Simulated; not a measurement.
# V_Ga (0) in a 80-atom cell of Ga2O3 (R-3c), part 2 of 2

How does the lattice of Ga2O3 (R-3c) respond to V_Ga at charge 0, and which states lie at the filling edge? The model is a cell of 80 host atoms with 1 Ga taken out.

Plane-wave PAW DFT, PBEsol; relaxation and single points of a defect supercell.

So far: The structure; Relaxation, PBEsol.

### Step 2. Relaxation, PBEsol (continued)

Level of this step: plane-wave PAW DFT, PBEsol; relaxation of all atoms of a defect supercell; PAW set soft_1.

Step by step:

```tsv
step	energy less that of the first step (eV)	largest force component (eV/Å)
1	0.0000	2.0929
2	-1.6638	1.3699
3	-2.4291	0.1467
4	-2.4437	0.1877
5	-2.4605	0.0786
6	-2.4634	0.0292
7	-2.4639	0.0251
8	-2.4642	0.0068
```

The atoms that moved most (Å, from the sites as typed, ahead of the random displacement, the mean shift of all atoms taken out):

```tsv
atom	dx	dy	dz	length
O35	-0.197	0.030	-0.025	0.201
O60	0.090	0.013	0.158	0.182
O68	-0.032	0.085	0.137	0.164
O66	0.119	0.095	-0.048	0.159
O57	0.050	-0.142	-0.046	0.157
Ga11	-0.026	0.120	-0.010	0.124
O39	-0.059	-0.024	0.094	0.114
Ga73	-0.004	0.003	-0.113	0.113
```

The largest force component ends at 0.0068 eV/Å, within the tolerance of 0.02 eV/Å. The energy fell by 2.46 eV, counted from the randomly displaced start.

Neighbours of the ideal centre at the end:

```tsv
atom	distance (Å)
O66	2.080
O57	2.085
O35	2.126
O39	2.182
O68	2.238
O60	2.250
Ga73	2.733
Ga11	2.831
Ga41	2.850
Ga21	2.878
```

### Step 3. Levels and charges at this geometry

Defect states can disperse in a cell of this size, so the energy is taken again at a 2×2×2 shifted mesh, on the relaxed structure. This run also reports how far each state near the gap is spread, and the spin density at the nuclei.

The sampling is now a 2×2×2 shifted mesh.

q0_M1.point/input.yaml

```yaml
crystal:
  checkpoint: "../q0_M1.relax.run"
  host: checkpoint
basis:
  ecutwfc: 420
  xc_grid: 2
hamiltonian:
  xc: pbesol
  pseudopotentials: { kind: paw, paw: { folder: soft_1 }, xc_functional: pbe }
kpoints:
  mp_grid: { grid: [2, 2, 2], shift: [0.5, 0.5, 0.5] }
magnetization:
  spin_polarized: true
  initial_magnetization: 1
  spin_locking: { lock_magnetization: hard }
scf:
  occupations: { method: fermi_dirac, width: 0.01 }
  max_iter: 60
output:
  forces: true
  eigenvalues: true
  charged_corrections:
    epsilon: [4.48, 4.48, 4.34]
    static_epsilon: [13.08, 13.08, 18.82]
    defect_position: [0.572138, 0.572138, 0.572138]
  eigenstates: { localisation: true }
  populations: true
  efg: {}
checkpoint:
  read: "../q0_M1.relax.run"
  write: "../q0_M1.point.run"
  compress: false
  write_wavefunctions: false
  write_every: 100000
```

Started as:

```bash
$ dft run input.yaml --threads 8 --pin off --max-ram 15073MiB --backend cpu --events-out ev --progress --plain --runs-dir out
```

Numbers of over 12 decimals in the logs are rounded to 6 here.

Log:

```text
[...]
crystal.checkpoint: the structure is that of <dir>, a `relax` run, at its step 8: its result, under pbesol at a charge of 0 e; 79 atoms read, 0 with a starting moment; crystal.structure_sha256 for this input is
[...]
Crystal: 79 atoms, lattice volume = 776.784 Å³
Basis set: ecut = 420 eV, 15215 PW (Γ), exchange–correlation on 144×144×144 points (8 copies of the dense FFT grid, shifted against one another)
Bands: 425, of which v1, the nominal top of the filled ones, is band 346 counted from 1 (345 counted from 0)
Symmetry: 1 space group operations
[...]
k-points: 4 of 8 (time reversal used)
[...]
Stability of the state it starts from, as read at its close in the collinear treatment: not read negative (Ritz values of 1 − χ₀K, real part plus size of imaginary part, from 0.88 to 1.0, by its mixing steps under no symmetry); [...]
Starting moments: Σ|m| = 1 μB on 79 of 79 sites; this step starts from the density that it was given
[...]
iter 1 solved again at ethr=2.14e-5 eV; its pass at ethr=3.10e-3 eV (dr2=1.48e-1 eV) is discarded
SCF iter   1: F=—  HF=-142981.488045 eV  |F-HF|=—  |Δ(HF+E_count)|=         —  Δρ=3.14e-3 (↑2.15e-3 ↓3.14e-3)  dr2=1.47e-1  dr2_m=2.46e-2  M=1.000 μB ∫|m|=2.820 μB  β_m=0.30  ethr=2.14e-5  ⟨swp⟩=5.2  Hψ=17652  notcnv=0
[...]
spin=Collinear: Kerker preconditioning applied to the charge; magnetization (m = ρ↑ − ρ↓) channel mixes plain (no charge-response kernel on spin).
SCF iter   2: F=—  HF=-142981.490171 eV  |F-HF|=—  |Δ(HF+E_count)|=   2.13e-3  Δρ=4.61e-3 (↑3.67e-3 ↓4.61e-3)  dr2=3.97e-1  dr2_m=5.26e-2  M=1.000 μB ∫|m|=2.833 μB  β_m=0.16  ethr=2.12e-5  ⟨swp⟩=2.0  Hψ=4030  notcnv=0  recentre
[...]
SCF iter  21: F=-142981.481451 eV  HF=-142981.481451 eV  |F-HF|=2.97e-9  |Δ(HF+E_count)|=  2.33e-10  Δρ=4.77e-7 (↑4.77e-7 ↓4.53e-7)  dr2=4.52e-9  dr2_m=7.65e-10  M=1.000 μB ∫|m|=2.806 μB  ethr=2.79e-12  ⟨swp⟩=2.0  Hψ=4960  notcnv=0
SCF 1 converged in 21 iterations: F = -142981.481451 eV  dr2 = 4.52e-9
[...]
SCF converged after 21 iterations
[...]
Magnetization: 1.0000 μB (346.0000 up, 345.0000 down)
Absolute magnetization: 2.8133 μB (∫|ρ↑−ρ↓|, with the PAW one-centre terms)
[...]
Per-site moments (μB) at R_I (Å): [(-5.762918205680139e-5, 0.795261), (0.000144378, 0.795809), (5.0249838484877716e-6, 0.792213), [... 76 left out ...]
Free energy (F): -142981.481451 eV
[...]
Internal energy: -142981.470927 eV  (E = F + TS)
E sigma→0 (E₀):  -142981.476189 eV
Entropy (-TS):   -0.010523 eV (-0.133 meV/atom)
Fermi energy:    8.711855 (↑ 8.748856, ↓ 8.683477) eV
[...]
--- Forces (eV/Å), atoms counted from 1 ---
  atom   1  Ga     0.00510077    -0.00732957    -0.00690098
  atom   2  Ga     0.00503689    -0.02594335    -0.02770509
  [... 8 atoms left out ...]
  atom  11  Ga     0.03521384    -0.03116488    -0.03538326
  [... 9 atoms left out ...]
  atom  21  Ga     0.05690483    -0.01451344     0.01475633
  [... 13 atoms left out ...]
  atom  35  O     -0.01142713     0.01885593    -0.01161323
  [... 3 atoms left out ...]
  atom  39  O      0.03301132    -0.03870906     0.01329012
  [... 1 atom left out ...]
  atom  41  Ga    -0.00979665     0.00950885    -0.05890554
  [... 15 atoms left out ...]
  atom  57  O     -0.02599971     0.06325173     0.00167771
  [... 2 atoms left out ...]
  atom  60  O     -0.01701116    -0.03572440    -0.01827859
  [... 5 atoms left out ...]
  atom  66  O     -0.06043026    -0.04125059    -0.00375934
  [... 1 atom left out ...]
  atom  68  O     -0.01916433    -0.01430419    -0.02291724
  [... 4 atoms left out ...]
  atom  73  Ga     0.00656899     0.02333954    -0.07847453
  [... 6 atoms left out ...]
  max |Σ_I F_I| component: 2.71e-5 eV/Å
--- PAW observables at the nuclei: V_zz in 10²¹ V/m², potentials from the cell's mean, atoms counted from 1 ---
  [... 20 lines on atoms farther from the defect left out ...]
  atom  11  Ga V_zz =    +1.997225   η = 0.8063   by run symmetry: allowed
            electrostatic potential = -4134.311658 V   contact ρ = 191120.016009 e/Å³   contact ρ_s (e/Å³): all electrons +0.051515, valence +0.051191
  [... 18 lines on atoms farther from the defect left out ...]
  atom  21  Ga V_zz =    +1.909962   η = 0.7096   by run symmetry: allowed
[...]
atom  35  O  V_zz =    +8.060241   η = 0.8328   by run symmetry: allowed
[...]
atom  39  O  V_zz =    +3.366169   η = 0.7486   by run symmetry: allowed
[...]
atom  41  Ga V_zz =    +1.677655   η = 0.7644   by run symmetry: allowed
[...]
atom  57  O  V_zz =    -4.977893   η = 0.6636   by run symmetry: allowed
[...]
atom  60  O  V_zz =    -4.130391   η = 0.6068   by run symmetry: allowed
[...]
atom  66  O  V_zz =    -3.968111   η = 0.1669   by run symmetry: allowed
[...]
atom  68  O  V_zz =    -3.276140   η = 0.6514   by run symmetry: allowed
[...]
atom  73  Ga V_zz =    +1.330197   η = 0.3391   by run symmetry: allowed
[...]
--- Band table (eV; the first three rows and the last of 8) ---
[...]
[... further k-points left out ...]
--- Löwdin populations: 79 sites ---
  site symbol       q [e]    m [muB]
     0     Ga     11.9718    -0.0005
     1     Ga     11.9777    -0.0009
  [... 8 atoms left out ...]
    10     Ga     11.9674     0.0012
  [... 9 atoms left out ...]
    20     Ga     11.9650    -0.0159
  [... 13 atoms left out ...]
    34      O      6.4727     0.5094
  [... 3 atoms left out ...]
    38      O      6.5778     0.2169
  [... 1 atom left out ...]
    40     Ga     11.9673    -0.0007
  [... 15 atoms left out ...]
    56      O      6.5248    -0.3460
  [... 2 atoms left out ...]
    59      O      6.5613     0.2652
  [... 5 atoms left out ...]
    65      O      6.5413    -0.2980
  [... 1 atom left out ...]
    67      O      6.5524     0.2812
  [... 4 atoms left out ...]
    72     Ga     11.9721    -0.0129
  [... 6 atoms left out ...]
  spilling = 0.002506 (of n_electrons = 691.000000)
```

The job ended after 4.5 min (8 threads of Arm Neoverse V1, shared host; peak memory 10 GiB; 32 min of CPU time).

Under PBEsol at a 2×2×2 shifted mesh the largest force component on this structure is 0.09 eV/Å.

From eigenstates.tsv, first k-point; energies on the run's zero. The participation number counts the atoms that a state is spread over, of 79; bands count from 0.

```tsv
spin	band	energy (eV)	occupation	participation	largest share on	share
down	339	8.378	1.00	42.1	O66	0.05
down	340	8.388	1.00	40.2	O38	0.05
down	341	8.399	1.00	29.8	O66	0.09
down	342	8.427	1.00	37.2	O76	0.06
down	343	8.552	1.00	17.8	O39	0.16
down	344	8.669	0.81	8.3	O60	0.28
down	345	8.702	0.13	7.7	O68	0.29
down	346	8.844	0.00	4.8	O35	0.42
down	347	11.873	0.00	78.1	Ga3	0.02
down	348	13.671	0.00	78.1	Ga2	0.02
down	349	14.759	0.00	61.6	Ga44	0.04
up	340	8.364	1.00	36.0	O75	0.07
up	341	8.375	1.00	34.2	O39	0.08
up	342	8.396	1.00	29.6	O57	0.07
up	343	8.419	1.00	34.4	O66	0.08
up	344	8.429	1.00	32.5	O76	0.07
up	345	8.614	1.00	8.6	O57	0.24
up	346	8.899	0.00	4.8	O66	0.31
up	347	11.859	0.00	78.0	Ga3	0.02
up	348	13.655	0.00	78.2	Ga2	0.02
up	349	14.749	0.00	64.6	Ga24	0.03
up	350	14.760	0.00	64.9	Ga14	0.04
```

Valence electrons by atom (Löwdin), nearest atoms first, with the excess over far atoms of the same element, which can also hold differences between inequivalent host sites (the log counts sites from 0):

```tsv
atom	distance from the centre (Å)	electrons	excess
O66	2.08	6.541	-0.098
O57	2.08	6.525	-0.114
O35	2.13	6.473	-0.166
O39	2.18	6.578	-0.061
O68	2.24	6.552	-0.087
O60	2.25	6.561	-0.078
Ga73	2.73	11.972	-0.006
Ga11	2.83	11.967	-0.011
```

The largest moments in the atoms' spheres: O35 0.42, O57 -0.28, O66 -0.24, O68 0.23, O60 0.22, O39 0.18 μB.

From the caveats of place-levels on the PBEsol run of this state at a 2×2×2 shifted mesh, each cut to its opening words:

- charge 0 (1 μB): its displacements don't fall off away from the defect: farther atoms stand 0.021 Å off the host's places
- charge 0 (1 μB): its moments are held at its close (magnetization.spin_locking), by a field of 0.033 eV a Bohr magneton, and its energy and levels are of the state that this [...]

### Step 4. What came out

- charge: 0
- total moment: 1.00 μB, locked in the input
- energy over the lowest state of this charge, uncorrected: 0.11 eV
- energy gained in the first finished relaxation of this state as set up: 2.46 eV, from the randomly displaced start
- largest displacement from the ideal sites: 0.20 Å
- atoms nearest to the centre: O 2.08, O 2.08, O 2.13, O 2.18, O 2.24, O 2.25 Å
- states at the filling edge: filled in part
- largest moment in an atom's sphere: 0.42 μB on O35

**Reading.** With three holes on this vacancy, spin 3/2 (3 μB) is the likely ground state, so this state at a lower moment may be an excited one. place-levels (PBEsol) holds charge 0 at 3 μB (lowest) and 1 μB (0.11 eV over the lowest), and puts (+1/0) at -0.07 eV and (0/−1) at 0.32 eV above the valence top, with a gap of 2.70 eV. At charge 0 the cell relaxes by 2.46 eV from its start (a figure that depends in part on that start) in its first finished relaxation; after the last one (PBEsol) atoms stand up to 0.20 Å from the ideal sites. Another run of this charge, with another spin or start, lies 0.11 eV lower under PBEsol at a 2×2×2 shifted mesh, a margin that sampling or further relaxation can turn. The energy fell by 2.464 eV from the randomly displaced start; against the sites as typed, O35 ends farthest off, by 0.20 Å, once the mean shift is taken out. Under PBEsol at a 2×2×2 shifted mesh, some levels at the filling edge are filled in part, under a smearing of 0.01 eV. What this leaves open: PBEsol makes the gap too small and tends to spread out bound carriers.

[Logs are printed without paths, hosts, clocks, repeated set-up lines and the standing remarks that a program may print on its own settings, such as how far it seeks lower states.]

[Hosts, paths, dates, database ids (printed as entryN), source tags and the programs' standing remarks are cut or masked in the printed files.]

[A defect's name tells the site on which it was built; relaxed atoms can leave that site.]

[For some hosts the program warned that the k-mesh of the response run may be too coarse for force constants and the static dielectric constant; such warnings are not shown here.]
